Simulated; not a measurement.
# Charge state −1 of V_Si in Si (Fd-3m)

How does the lattice of Si (Fd-3m) respond to V_Si at charge −1, and which states lie at the filling edge? The model is a cell of 54 host atoms with 1 Si taken out.

Program: an electronic-structure code. Level of theory: plane-wave PAW DFT, PBEsol; relaxation and single points of a defect supercell at fixed charge in a uniform background. Results are calculated unless marked as measured.

## 1. The starting structure

The cell holds 53 atoms: 53 Si. Its edges and angles: a = 11.527 Å, b = 11.527 Å, c = 11.527 Å, α = 60.0°, β = 60.0°, γ = 60.0°. It derives from Si (space group Fd-3m). Nearest the centre at fractional (0.500, 0.500, 0.500): Si25 at 2.35 Å, Si21 at 2.35 Å, Si9 at 2.35 Å, Si27 at 2.35 Å, Si39 at 3.84 Å, Si45 at 3.84 Å, Si33 at 3.84 Å, Si31 at 3.84 Å. The cell carries charge −1.

Structure file:

```xyz
53
Lattice="0.0000 8.1506 8.1506 8.1506 0.0000 8.1506 8.1506 8.1506 0.0000" Properties=species:S:1:pos:R:3 pbc="T T T"
Si    4.0753    4.0753    4.0753
Si    2.7169    2.7169    2.7169
Si    6.7922    6.7922    4.0753
Si    5.4337    5.4337    2.7169
Si    9.5090    9.5090    4.0753
Si    8.1506    8.1506    2.7169
Si    6.7922    4.0753    6.7922
Si    5.4337    2.7169    5.4337
Si    9.5090    6.7922    6.7922
Si    8.1506    5.4337    5.4337
Si   12.2259    9.5090    6.7922
Si   10.8674    8.1506    5.4337
Si    9.5090    4.0753    9.5090
Si    8.1506    2.7169    8.1506
Si   12.2259    6.7922    9.5090
Si   10.8674    5.4337    8.1506
Si   14.9427    9.5090    9.5090
Si   13.5843    8.1506    8.1506
Si    4.0753    6.7922    6.7922
Si    2.7169    5.4337    5.4337
Si    6.7922    9.5090    6.7922
Si    5.4337    8.1506    5.4337
Si    9.5090   12.2259    6.7922
Si    8.1506   10.8674    5.4337
Si    6.7922    6.7922    9.5090
Si    5.4337    5.4337    8.1506
Si    9.5090    9.5090    9.5090
Si   12.2259   12.2259    9.5090
Si   10.8674   10.8674    8.1506
Si    9.5090    6.7922   12.2259
Si    8.1506    5.4337   10.8674
Si   12.2259    9.5090   12.2259
Si   10.8674    8.1506   10.8674
Si   14.9427   12.2259   12.2259
Si   13.5843   10.8674   10.8674
Si    4.0753    9.5090    9.5090
Si    2.7169    8.1506    8.1506
Si    6.7922   12.2259    9.5090
Si    5.4337   10.8674    8.1506
Si    9.5090   14.9427    9.5090
Si    8.1506   13.5843    8.1506
Si    6.7922    9.5090   12.2259
Si    5.4337    8.1506   10.8674
Si    9.5090   12.2259   12.2259
Si    8.1506   10.8674   10.8674
Si   12.2259   14.9427   12.2259
Si   10.8674   13.5843   10.8674
Si    9.5090    9.5090   14.9427
Si    8.1506    8.1506   13.5843
Si   12.2259   12.2259   14.9427
Si   10.8674   10.8674   13.5843
Si   14.9427   14.9427   14.9427
Si   13.5843   13.5843   13.5843
```

Screening for the image-charge correction: ε∞ = 13.29, ε0 = 13.29, computed on the host (DFPT, PBEsol).

The cell's shortest repeat is 11.5 Å.

The total moment is held at 1 μB.

## 2. Geometry, PBEsol

Each atom starts 0.05 Å or so off its site in a random direction: a symmetric start keeps its symmetry, and would miss off-centre moves and Jahn–Teller distortions. Forces are taken at the zone centre alone. The cell holds 1 electron more than the neutral one, with a uniform background that keeps it neutral on the whole. The electron count is odd, so at least one spin is unpaired; this run locks the moment at 1 μB.

File qm1_M1.relax/input.yaml:

```yaml
crystal:
  lattice:
    - [0.0, 2.71686156, 2.71686156]
    - [2.71686156, 0.0, 2.71686156]
    - [2.71686156, 2.71686156, 0.0]
  atoms:
    - { symbol: Si, position: [0.75, 0.75, 0.75] }
    - { symbol: Si, position: [0.5, 0.5, 0.5] }
  supercell: [3, 3, 3]
  defects: [{ vacancy: 27 }]
total_charge: -1
basis:
  ecutwfc: 420
  xc_grid: 2
hamiltonian:
  xc: pbesol
kpoints:
  mp_grid: { grid: [1, 1, 1] }
magnetization:
  spin_polarized: true
  initial_magnetization: 1
  spin_locking: { lock_magnetization: hard }
scf:
  occupations: { method: fixed }
  max_iter: 60
output:
  forces: true
  charged_corrections: { epsilon: 13.29, static_epsilon: 13.29 }
relax:
  f_tol: 0.02
  max_steps: 80
  random_displacement: { amplitude: 0.05, seed: 6596 }
checkpoint:
  write: "../qm1_M1.relax.run"
  compress: false
  write_wavefunctions: true
  write_every: 100000
```

On the command line:

```
> dft run input.yaml --threads 4 --pin off --max-ram 6594MiB --backend cpu --events-out ev --progress --plain --runs-dir out
```

Numbers of over 12 decimals in the logs are rounded to 6 here.

What it wrote:

```text
[... repeated set-up lines and file paths are left out, and long positions are rounded to six places ...]
Engine: dft, aarch64-unknown-linux-gnu
Pseudopotentials: kind: paw
Pseudopotential: Si, paw, valence charge 4, recommended cutoff 420 eV (normal), Si.paw
Functional definition: PBEsol
  exchange = pbesol_x
  correlation = pbesol_c
Crystal: 53 atoms, lattice volume = 1082.920 Å³
Basis set: ecut = 420 eV, 21187 PW (Γ), exchange–correlation on 160×160×160 points (8 copies of the dense FFT grid, shifted against one another)
Bands: 160, of which v1, the nominal top of the filled ones, is band 107 counted from 1 (106 counted from 0)
Symmetry: 1 space group operations
k-points: 1
Non-local potential: Si, projectors of the file, l = 0: 2, l = 1: 2, l = 2: 2
PAW form: soft (Blöchl's): semilocal exchange-correlation on the pseudo side does not see the compensation charge
PAW frozen core: Si, regenerated for the run's functional, and the local potential with it (the file was generated under x = pbe(κ = 0.804, μ = 0.219515), c = pbe(β = 0.066725))
PAW one-centre angular grid: Si, 110 points (default); XC on 64 Gauss nodes
Initial density: superposition of atomic densities (chi_scale 0.1, normalization cell)
Starting moments: Σ|m| = 1 μB on 53 of 53 sites
Initial wavefunctions: pseudopotential atomic-orbital guess
Functional: x = pbesol(κ = 0.804, μ = 0.123457), c = pbesol(β = 0.046)
SCF iter   1: F=—  HF=-32919.803109 eV  |F-HF|=—  |Δ(HF+E_count)|=         —  Δρ=2.46e-2 (↑2.43e-2 ↓2.46e-2)  dr2=2.69e1  dr2_m=3.60e-3  M=1.000 μB ∫|m|=1.001 μB  β_m=0.30  ethr=3.10e-3  ⟨swp⟩=4.0  Hψ=1120  notcnv=0  defer=98
preconditioner: auto → Resta (q_TF=auto, 2.081 Å⁻¹)  ε∞=5.9  [insulator: Δε(μ)=0.011 eV  Ē_g=7.410 eV  n_scr=168 (ndim 8)  ℏωp=16.5 eV  f_vac=0.000  ε∞_Penn≈5.9]
spin=Collinear: Resta preconditioning applied to the charge; magnetization (m = ρ↑ − ρ↓) channel mixes plain (no charge-response kernel on spin).
SCF iter   2: F=—  HF=-32916.360499 eV  |F-HF|=—  |Δ(HF+E_count)|=    3.44e0  Δρ=1.82e-2 (↑1.80e-2 ↓1.82e-2)  dr2=1.38e1  dr2_m=3.85e-3  M=1.000 μB ∫|m|=1.021 μB  β_m=0.65  ethr=3.10e-3  ⟨swp⟩=1.0  Hψ=336  notcnv=0  defer=97
SCF iter   3: F=—  HF=-32913.153631 eV  |F-HF|=—  |Δ(HF+E_count)|=    3.21e0  Δρ=4.95e-3 (↑4.95e-3 ↓4.83e-3)  dr2=4.07e0  dr2_m=3.39e-3  M=1.000 μB ∫|m|=1.427 μB  β_m=0.58  ethr=3.10e-3  ⟨swp⟩=2.0  Hψ=406  notcnv=0  defer=95
SCF iter   4: F=—  HF=-32912.559600 eV  |F-HF|=—  |Δ(HF+E_count)|=   5.94e-1  Δρ=2.32e-3 (↑2.30e-3 ↓2.32e-3)  dr2=6.60e-1  dr2_m=5.59e-3  M=1.000 μB ∫|m|=2.010 μB  β_m=0.67  ethr=1.91e-3  ⟨swp⟩=1.0  Hψ=336  notcnv=0  defer=94
SCF iter   5: F=—  HF=-32912.548716 eV  |F-HF|=—  |Δ(HF+E_count)|=   1.09e-2  Δρ=2.06e-3 (↑2.06e-3 ↓1.34e-3)  dr2=2.95e-1  dr2_m=9.77e-3  M=1.000 μB ∫|m|=2.138 μB  β_m=0.69  ethr=3.10e-4  ⟨swp⟩=2.5  Hψ=307  notcnv=0  defer=101
SCF iter   6: F=—  HF=-32912.598586 eV  |F-HF|=—  |Δ(HF+E_count)|=   4.99e-2  Δρ=1.81e-3 (↑1.81e-3 ↓1.53e-3)  dr2=3.88e-1  dr2_m=3.97e-3  M=1.000 μB ∫|m|=1.842 μB  β_m=0.58  ethr=1.39e-4  ⟨swp⟩=2.0  Hψ=291  notcnv=0  defer=103
SCF iter   7: F=—  HF=-32912.574084 eV  |F-HF|=—  |Δ(HF+E_count)|=   2.45e-2  Δρ=7.45e-4 (↑6.54e-4 ↓7.45e-4)  dr2=3.59e-2  dr2_m=2.01e-3  M=1.000 μB ∫|m|=2.117 μB  β_m=0.79  ethr=1.39e-4  ⟨swp⟩=1.5  Hψ=229  notcnv=0  defer=101
SCF iter   8: F=—  HF=-32912.583552 eV  |F-HF|=—  |Δ(HF+E_count)|=   9.47e-3  Δρ=5.02e-4 (↑2.62e-4 ↓5.02e-4)  dr2=1.41e-2  dr2_m=7.84e-4  M=1.000 μB ∫|m|=2.339 μB  β_m=0.82  ethr=1.68e-5  ⟨swp⟩=2.5  Hψ=395  notcnv=0  defer=103
SCF iter   9: F=—  HF=-32912.584724 eV  |F-HF|=—  |Δ(HF+E_count)|=   1.17e-3  Δρ=2.48e-4 (↑2.32e-4 ↓2.48e-4)  dr2=4.66e-3  dr2_m=2.47e-4  M=1.000 μB ∫|m|=2.390 μB  β_m=0.91  ethr=6.62e-6  ⟨swp⟩=2.5  Hψ=346  notcnv=0  defer=103
SCF iter  10: F=—  HF=-32912.585361 eV  |F-HF|=—  |Δ(HF+E_count)|=   6.38e-4  Δρ=1.71e-4 (↑1.71e-4 ↓1.29e-4)  dr2=1.60e-3  dr2_m=1.46e-4  M=1.000 μB ∫|m|=2.383 μB  β_m=0.89  ethr=2.19e-6  ⟨swp⟩=2.5  Hψ=437  notcnv=0  defer=98
SCF iter  11: F=—  HF=-32912.585782 eV  |F-HF|=—  |Δ(HF+E_count)|=   4.20e-4  Δρ=1.46e-4 (↑1.46e-4 ↓6.23e-5)  dr2=4.17e-4  dr2_m=9.80e-5  M=1.000 μB ∫|m|=2.394 μB  β_m=0.95  ethr=7.52e-7  ⟨swp⟩=2.0  Hψ=389  notcnv=0  defer=101
SCF iter  12: F=—  HF=-32912.586465 eV  |F-HF|=—  |Δ(HF+E_count)|=   6.83e-4  Δρ=1.34e-4 (↑1.34e-4 ↓5.44e-5)  dr2=4.43e-4  dr2_m=7.53e-5  M=1.000 μB ∫|m|=2.405 μB  β_m=0.97  ethr=1.96e-7  ⟨swp⟩=2.5  Hψ=442  notcnv=0  defer=103
SCF iter  13: F=—  HF=-32912.587230 eV  |F-HF|=—  |Δ(HF+E_count)|=   7.65e-4  Δρ=1.30e-4 (↑1.30e-4 ↓2.67e-5)  dr2=6.64e-4  dr2_m=4.52e-5  M=1.000 μB ∫|m|=2.421 μB  β_m=0.61  ethr=1.96e-7  ⟨swp⟩=3.0  Hψ=504  notcnv=0  defer=103
SCF iter  14: F=—  HF=-32912.587521 eV  |F-HF|=—  |Δ(HF+E_count)|=   2.90e-4  Δρ=7.55e-5 (↑7.55e-5 ↓2.89e-5)  dr2=1.97e-4  dr2_m=1.78e-5  M=1.000 μB ∫|m|=2.428 μB  β_m=0.95  ethr=1.96e-7  ⟨swp⟩=3.0  Hψ=443  notcnv=0  defer=103
SCF iter  15: F=—  HF=-32912.587627 eV  |F-HF|=—  |Δ(HF+E_count)|=   1.06e-4  Δρ=5.14e-5 (↑5.14e-5 ↓3.50e-5)  dr2=5.55e-5  dr2_m=1.49e-5  M=1.000 μB ∫|m|=2.447 μB  β_m=0.98  ethr=9.23e-8  ⟨swp⟩=3.0  Hψ=574  notcnv=0  defer=103
SCF iter  16: F=—  HF=-32912.587666 eV  |F-HF|=—  |Δ(HF+E_count)|=   3.94e-5  Δρ=2.79e-5 (↑2.79e-5 ↓1.89e-5)  dr2=1.62e-5  dr2_m=4.22e-6  M=1.000 μB ∫|m|=2.432 μB  β_m=0.99  ethr=2.61e-8  ⟨swp⟩=3.0  Hψ=565  notcnv=0  defer=103
SCF iter  17: F=—  HF=-32912.587696 eV  |F-HF|=—  |Δ(HF+E_count)|=   2.98e-5  Δρ=1.73e-5 (↑1.73e-5 ↓1.21e-5)  dr2=8.40e-6  dr2_m=1.52e-6  M=1.000 μB ∫|m|=2.440 μB  β_m=0.99  ethr=4.69e-9  ⟨swp⟩=5.0  Hψ=972  notcnv=0
SCF iter  18: F=—  HF=-32912.587703 eV  |F-HF|=—  |Δ(HF+E_count)|=   6.93e-6  Δρ=1.27e-5 (↑1.27e-5 ↓7.07e-6)  dr2=4.20e-6  dr2_m=8.08e-7  M=1.000 μB ∫|m|=2.440 μB  β_m=1.00  ethr=3.94e-9  ⟨swp⟩=4.0  Hψ=830  notcnv=0
SCF iter  19: F=—  HF=-32912.587706 eV  |F-HF|=—  |Δ(HF+E_count)|=   3.02e-6  Δρ=7.53e-6 (↑7.53e-6 ↓4.39e-6)  dr2=1.94e-6  dr2_m=2.74e-7  M=1.000 μB ∫|m|=2.439 μB  β_m=1.00  ethr=1.97e-9  ⟨swp⟩=3.0  Hψ=754  notcnv=0
SCF iter  20: F=—  HF=-32912.587708 eV  |F-HF|=—  |Δ(HF+E_count)|=   1.71e-6  Δρ=5.32e-6 (↑5.32e-6 ↓3.59e-6)  dr2=7.03e-7  dr2_m=1.57e-7  M=1.000 μB ∫|m|=2.440 μB  β_m=1.00  ethr=9.10e-10  ⟨swp⟩=4.0  Hψ=779  notcnv=0
SCF iter  21: F=-32912.587709 eV  HF=-32912.587709 eV  |F-HF|=1.25e-8  |Δ(HF+E_count)|=   8.61e-7  Δρ=1.33e-6 (↑1.33e-6 ↓9.96e-7)  dr2=3.01e-8  dr2_m=1.12e-8  M=1.000 μB ∫|m|=2.439 μB  ethr=3.30e-10  ⟨swp⟩=3.5  Hψ=755  notcnv=0
SCF 1 converged in 21 iterations: F = -32912.587709 eV  dr2 = 3.01e-8
[...]
relax step  11: F+E_penalty+E_count = -32914.15997423 eV  Δ(F+E_penalty+E_count) = -3.843e-3 eV  max|allowed force component| = 1.232e-1 eV/Å  Δτ_max = 0.0346 Å  (8 SCF iters, accepted)
relax step  12: F+E_penalty+E_count = -32914.16536932 eV  Δ(F+E_penalty+E_count) = -5.395e-3 eV  max|allowed force component| = 1.530e-2 eV/Å  Δτ_max = 0.0110 Å  (7 SCF iters, dr2 threshold 9.48e-7 eV, accepted)
relax step  13: F+E_penalty+E_count = -32914.16536933 eV  Δ(F+E_penalty+E_count) = -6.185e-9 eV  max|allowed force component| = 1.530e-2 eV/Å  Δτ_max = 0.0000 Å  (2 SCF iters, accepted)
relax step  14: F+E_penalty+E_count = -32914.16556989 eV  Δ(F+E_penalty+E_count) = -2.006e-4 eV  max|allowed force component| = 9.918e-3 eV/Å  Δτ_max = 0.0022 Å  (6 SCF iters, accepted)
relax step  15: F+E_penalty+E_count = -32914.16566423 eV  Δ(F+E_penalty+E_count) = -9.434e-5 eV  max|allowed force component| = 8.142e-3 eV/Å  Δτ_max = 0.0017 Å  (6 SCF iters, accepted)
SCF iter   1: F=—  HF=-32914.165314 eV  |F-HF|=—  |Δ(HF+E_count)|=         —  Δρ=9.17e-5 (↑9.17e-5 ↓5.27e-5)  dr2=3.86e-4  dr2_m=1.51e-5  M=1.000 μB ∫|m|=1.142 μB  β_m=0.30  ethr=1.84e-6  ⟨swp⟩=5.0  Hψ=557  notcnv=0  defer=103
SCF iter   2: F=—  HF=-32914.165294 eV  |F-HF|=—  |Δ(HF+E_count)|=   1.97e-5  Δρ=6.97e-5 (↑6.97e-5 ↓3.67e-5)  dr2=1.86e-4  dr2_m=9.46e-6  M=1.000 μB ∫|m|=1.142 μB  β_m=0.65  ethr=1.81e-7  ⟨swp⟩=1.0  Hψ=336  notcnv=0  defer=92
SCF iter   3: F=—  HF=-32914.165268 eV  |F-HF|=—  |Δ(HF+E_count)|=   2.56e-5  Δρ=2.17e-5 (↑2.17e-5 ↓7.86e-6)  dr2=1.05e-5  dr2_m=1.13e-6  M=1.000 μB ∫|m|=1.143 μB  β_m=0.82  ethr=8.75e-8  ⟨swp⟩=2.0  Hψ=426  notcnv=0  defer=92
SCF iter   4: F=—  HF=-32914.165728 eV  |F-HF|=—  |Δ(HF+E_count)|=   4.60e-4  Δρ=7.64e-6 (↑7.64e-6 ↓3.19e-6)  dr2=2.63e-6  dr2_m=1.15e-7  M=1.000 μB ∫|m|=1.143 μB  β_m=0.91  ethr=4.93e-9  ⟨swp⟩=2.0  Hψ=441  notcnv=0  defer=92
SCF iter   5: F=—  HF=-32914.165729 eV  |F-HF|=—  |Δ(HF+E_count)|=   9.06e-7  Δρ=1.52e-6 (↑1.51e-6 ↓1.52e-6)  dr2=2.36e-7  dr2_m=1.25e-9  M=1.000 μB ∫|m|=1.143 μB  β_m=0.96  ethr=1.23e-9  ⟨swp⟩=2.0  Hψ=441  notcnv=0  defer=92
iter 6 did not close the SCF: its close was put off for a magnetic moment that had not settled (scf_convergence_deferred on its scf_iter line)
SCF iter   6: F=-32914.165729 eV  HF=-32914.165729 eV  |F-HF|=1.44e-8  |Δ(HF+E_count)|=   2.38e-8  Δρ=5.53e-7 (↑5.53e-7 ↓4.96e-7)  dr2=2.82e-8  dr2_m=5.94e-10  M=1.000 μB ∫|m|=1.143 μB  β_m=0.94  ethr=4.69e-11  ⟨swp⟩=4.0  Hψ=795  notcnv=0
SCF iter   7: F=-32914.165729 eV  HF=-32914.165729 eV  |F-HF|=1.67e-10  |Δ(HF+E_count)|=   3.04e-9  Δρ=2.02e-7 (↑2.02e-7 ↓1.29e-7)  dr2=1.50e-9  dr2_m=1.21e-10  M=1.000 μB ∫|m|=1.143 μB  ethr=1.32e-11  ⟨swp⟩=2.0  Hψ=712  notcnv=0
SCF 16 converged in 7 iterations: F = -32914.165729 eV  dr2 = 1.50e-9
relax step  16: F+E_penalty+E_count = -32914.16572916 eV  Δ(F+E_penalty+E_count) = -6.493e-5 eV  max|allowed force component| = 3.666e-3 eV/Å  Δτ_max = 0.0029 Å  (7 SCF iters, accepted)
NSCF: frozen V_eff on 1 k-points
the band table was solved once a step of the walk had ended and its energy, with any forces and stress, was formed, with the checks that follow a solve (1867 applications of the Hamiltonian). They found nothing against the state; [...]
SCF converged after 7 iterations
Stability checked in part: among states of this total moment the steps that led to this state did not find it unstable. No probe was made; neither looks for a lower state of another moment (fixed_total_moment; see scf.lower_state_search)
Magnetization: 1.0000 μB (107.0000 up, 106.0000 down)
Absolute magnetization: 1.1462 μB (∫|ρ↑−ρ↓|, with the PAW one-centre terms)
Spin contamination: 0.0011 ħ² per cell (⟨S²⟩ above its minimum at these occupations)
Per-site moments (μB) at R_I (Å): [(0.000186396, 0.968839), (0.00212358, 0.966920), (0.0061037, 0.961212), [... 50 left out ...]
Free energy (F): -32914.165729 eV
Harris-Foulkes:  -32914.165729 eV  (|F-HF|=1.67e-10)
Internal energy: -32914.165729 eV  (E = F + TS)
E sigma→0 (E₀):  -32914.165729 eV
Fermi energy:    6.516651 (↑ 6.516651, ↓ 5.964462) eV
--- Per-component energies (eV) ---
  E_band       = 221.064181
  E_kinetic    = 2178.563484
  E_local      = -1723.099545  (includes V_loc(G=0)·N_el)
  E_nonlocal   = 1378.873681
  E_hartree    = 508.087354
  E_xc         = -2905.500638
  E_vxc        = -2492.706169  (∫ρ·V_xc dr)
  E_paw        = -26450.150304  (= ΣΔE_a)
  E_vpaw       = -136.742263  (= ΣTr[D̂ρ^β])
  E_aug_tail   = 0.000303  (compensation charges beyond the density's cutoff)
  E_ewald      = -5902.612779
  E_core_change = 1.672715  (= ΣΔE_core)
  E_smearing   = -0.000000  (= −TS)
  E_closure    = 0.000000  (closes the sum)
  E_deformation_potential = -12.315766  (in the stress; not in F)
  Σ components = -32914.165729   (vs F -32914.165729, Δ=0.00e0)
--- Forces (eV/Å), atoms counted from 1 ---
  atom   1  Si     0.00047871    -0.00047783     0.00014040
  atom   2  Si     0.00191423    -0.00010215    -0.00091567
  [... 6 atoms left out ...]
  atom   9  Si    -0.00187799    -0.00204982    -0.00103396
  [... 2 atoms left out ...]
  atom  12  Si     0.00077077     0.00190292    -0.00146746
  [... 8 atoms left out ...]
  atom  21  Si     0.00366612     0.00097737    -0.00231233
  atom  22  Si     0.00097503    -0.00194323    -0.00106867
  [... 2 atoms left out ...]
  atom  25  Si     0.00067245     0.00047194    -0.00057841
  atom  26  Si    -0.00023808    -0.00149614    -0.00072977
  atom  27  Si    -0.00179310     0.00092838     0.00124473
  [... 1 atom left out ...]
  atom  29  Si    -0.00007348     0.00131469    -0.00019516
  [... 1 atom left out ...]
  atom  31  Si    -0.00070883    -0.00006528    -0.00011383
  [... 1 atom left out ...]
  atom  33  Si    -0.00009625    -0.00100154     0.00109402
  [... 20 atoms left out ...]
  max |Σ_I F_I| component: 1.39e-6 eV/Å
--- Charged-cell corrections in eV (Makov–Payne, q = -1.000 e, ε = 13.290) ---
  F (periodic)     = -32914.165729  (uncorrected; the corrections below are reported, never added to it)
  E_corr1          = +0.152372  (monopole, q²α_M/2εL)
  F Makov-Payne    = -32914.013357  (F + E_corr1; no measured alignment; for a localised charge, not one spread in a band: unchecked)
  no potential alignment in this run, which stands beside a crystal: run the host's input off dft write-host-input, and read the two finished runs by dft place-levels (neither reads a slab, a wire or a sheet, whose cell leaves a vacuum)
--- Band table (eV) ---
  k-point 0 ↑: bands = ["-6.0000", "-4.8882", "-4.6481", "-4.6420", [... 152 left out ...] "10.2346", "10.2427", "10.2699", "10.9674"]
  k-point 0 ↓: bands = ["-5.9795", "-4.8660", "-4.6290", "-4.6214", [... 152 left out ...] "10.2487", "10.2628", "10.2921", "10.9833"]
--- Relaxed structure (16 steps of the walk, 16 accepted, 0 SCFs on fresh bases) ---
  F+E_penalty+E_count = -32914.16572916 eV   max|allowed force component| = 3.666e-3 eV/Å
  atoms:
    - { symbol: Si, position: [0.247626, 0.255001, 0.249223] }
    - { symbol: Si, position: [0.165504, 0.170335, 0.165959] }
    [... 6 atoms left out ...]
    - { symbol: Si, position: [0.236954, 0.590788, 0.587109] }
    [... 2 atoms left out ...]
    - { symbol: Si, position: [0.166356, 0.501626, 0.833844] }
    [... 8 atoms left out ...]
    - { symbol: Si, position: [0.629101, 0.113383, 0.627938] }
    - { symbol: Si, position: [0.496413, 0.166821, 0.497435] }
    [... 2 atoms left out ...]
    - { symbol: Si, position: [0.585297, 0.590291, 0.238556] }
    - { symbol: Si, position: [0.498258, 0.500911, 0.168126] }
    - { symbol: Si, position: [0.584620, 0.590760, 0.587164] }
    [... 1 atom left out ...]
    - { symbol: Si, position: [0.497613, 0.501595, 0.833890] }
    [... 1 atom left out ...]
    - { symbol: Si, position: [0.497121, 0.834928, 0.170256] }
    [... 1 atom left out ...]
    - { symbol: Si, position: [0.497150, 0.834175, 0.499841] }
    [... 20 atoms left out ...]
```

Elapsed: 2.4 min, on 4 threads of Arm Neoverse V2, shared host; peak memory 1.4 GiB.

The steps of the relaxation:

```csv
step,energy less that of the first step (eV),largest force component (eV/Å)
1,0.0000,1.1066
2,-0.8982,0.3783
3,-1.0645,0.1906
4,-1.1436,0.2492
5,-1.2830,0.3284
6,-1.4107,0.3248
7,-1.5243,0.1617
8,-1.5463,0.2083
9,-1.5562,0.3489
10,-1.5684,0.0713
11,-1.5723,0.1232
12,-1.5777,0.0153
13,-1.5777,0.0153
14,-1.5779,0.0099
15,-1.5780,0.0081
16,-1.5780,0.0037
```

The atoms that moved most (Å, from the sites as typed, ahead of the random displacement, the mean shift of all atoms taken out):

```csv
atom,dx,dy,dz,length
Si21,-0.761,0.736,-0.736,1.289
Si25,-0.047,-0.078,0.077,0.119
Si27,0.081,0.041,0.076,0.118
Si9,0.081,-0.076,-0.041,0.118
Si39,-0.030,0.023,0.051,0.064
Si22,-0.031,-0.050,-0.023,0.063
Si51,0.048,-0.027,0.027,0.061
Si24,0.046,0.028,-0.028,0.061
```

The largest force component ends at 0.0037 eV/Å, within the tolerance of 0.02 eV/Å. The energy fell by 1.58 eV, counted from the randomly displaced start.

The atoms nearest to the centre after the run:

```csv
atom,distance (Å)
Si25,2.461
Si27,2.471
Si9,2.476
Si21,3.639
Si43,3.827
Si26,3.830
Si31,3.831
Si33,3.835
Si16,3.838
Si29,3.844
Si45,3.845
Si12,3.847
Si10,3.851
Si39,3.873
Si22,3.876
Si24,3.886
```

(Continued in part 2 of 2.)

[Logs are printed without paths, hosts, clocks, repeated set-up lines and the standing remarks that a program may print on its own settings, such as how far it seeks lower states.]

[Hosts, paths, dates, database ids (printed as entryN), source tags and the programs' standing remarks are cut or masked in the printed files.]

[A defect's name tells the site on which it was built; relaxed atoms can leave that site.]

[For some hosts the program warned that the k-mesh of the response run may be too coarse for force constants and the static dielectric constant; such warnings are not shown here.]
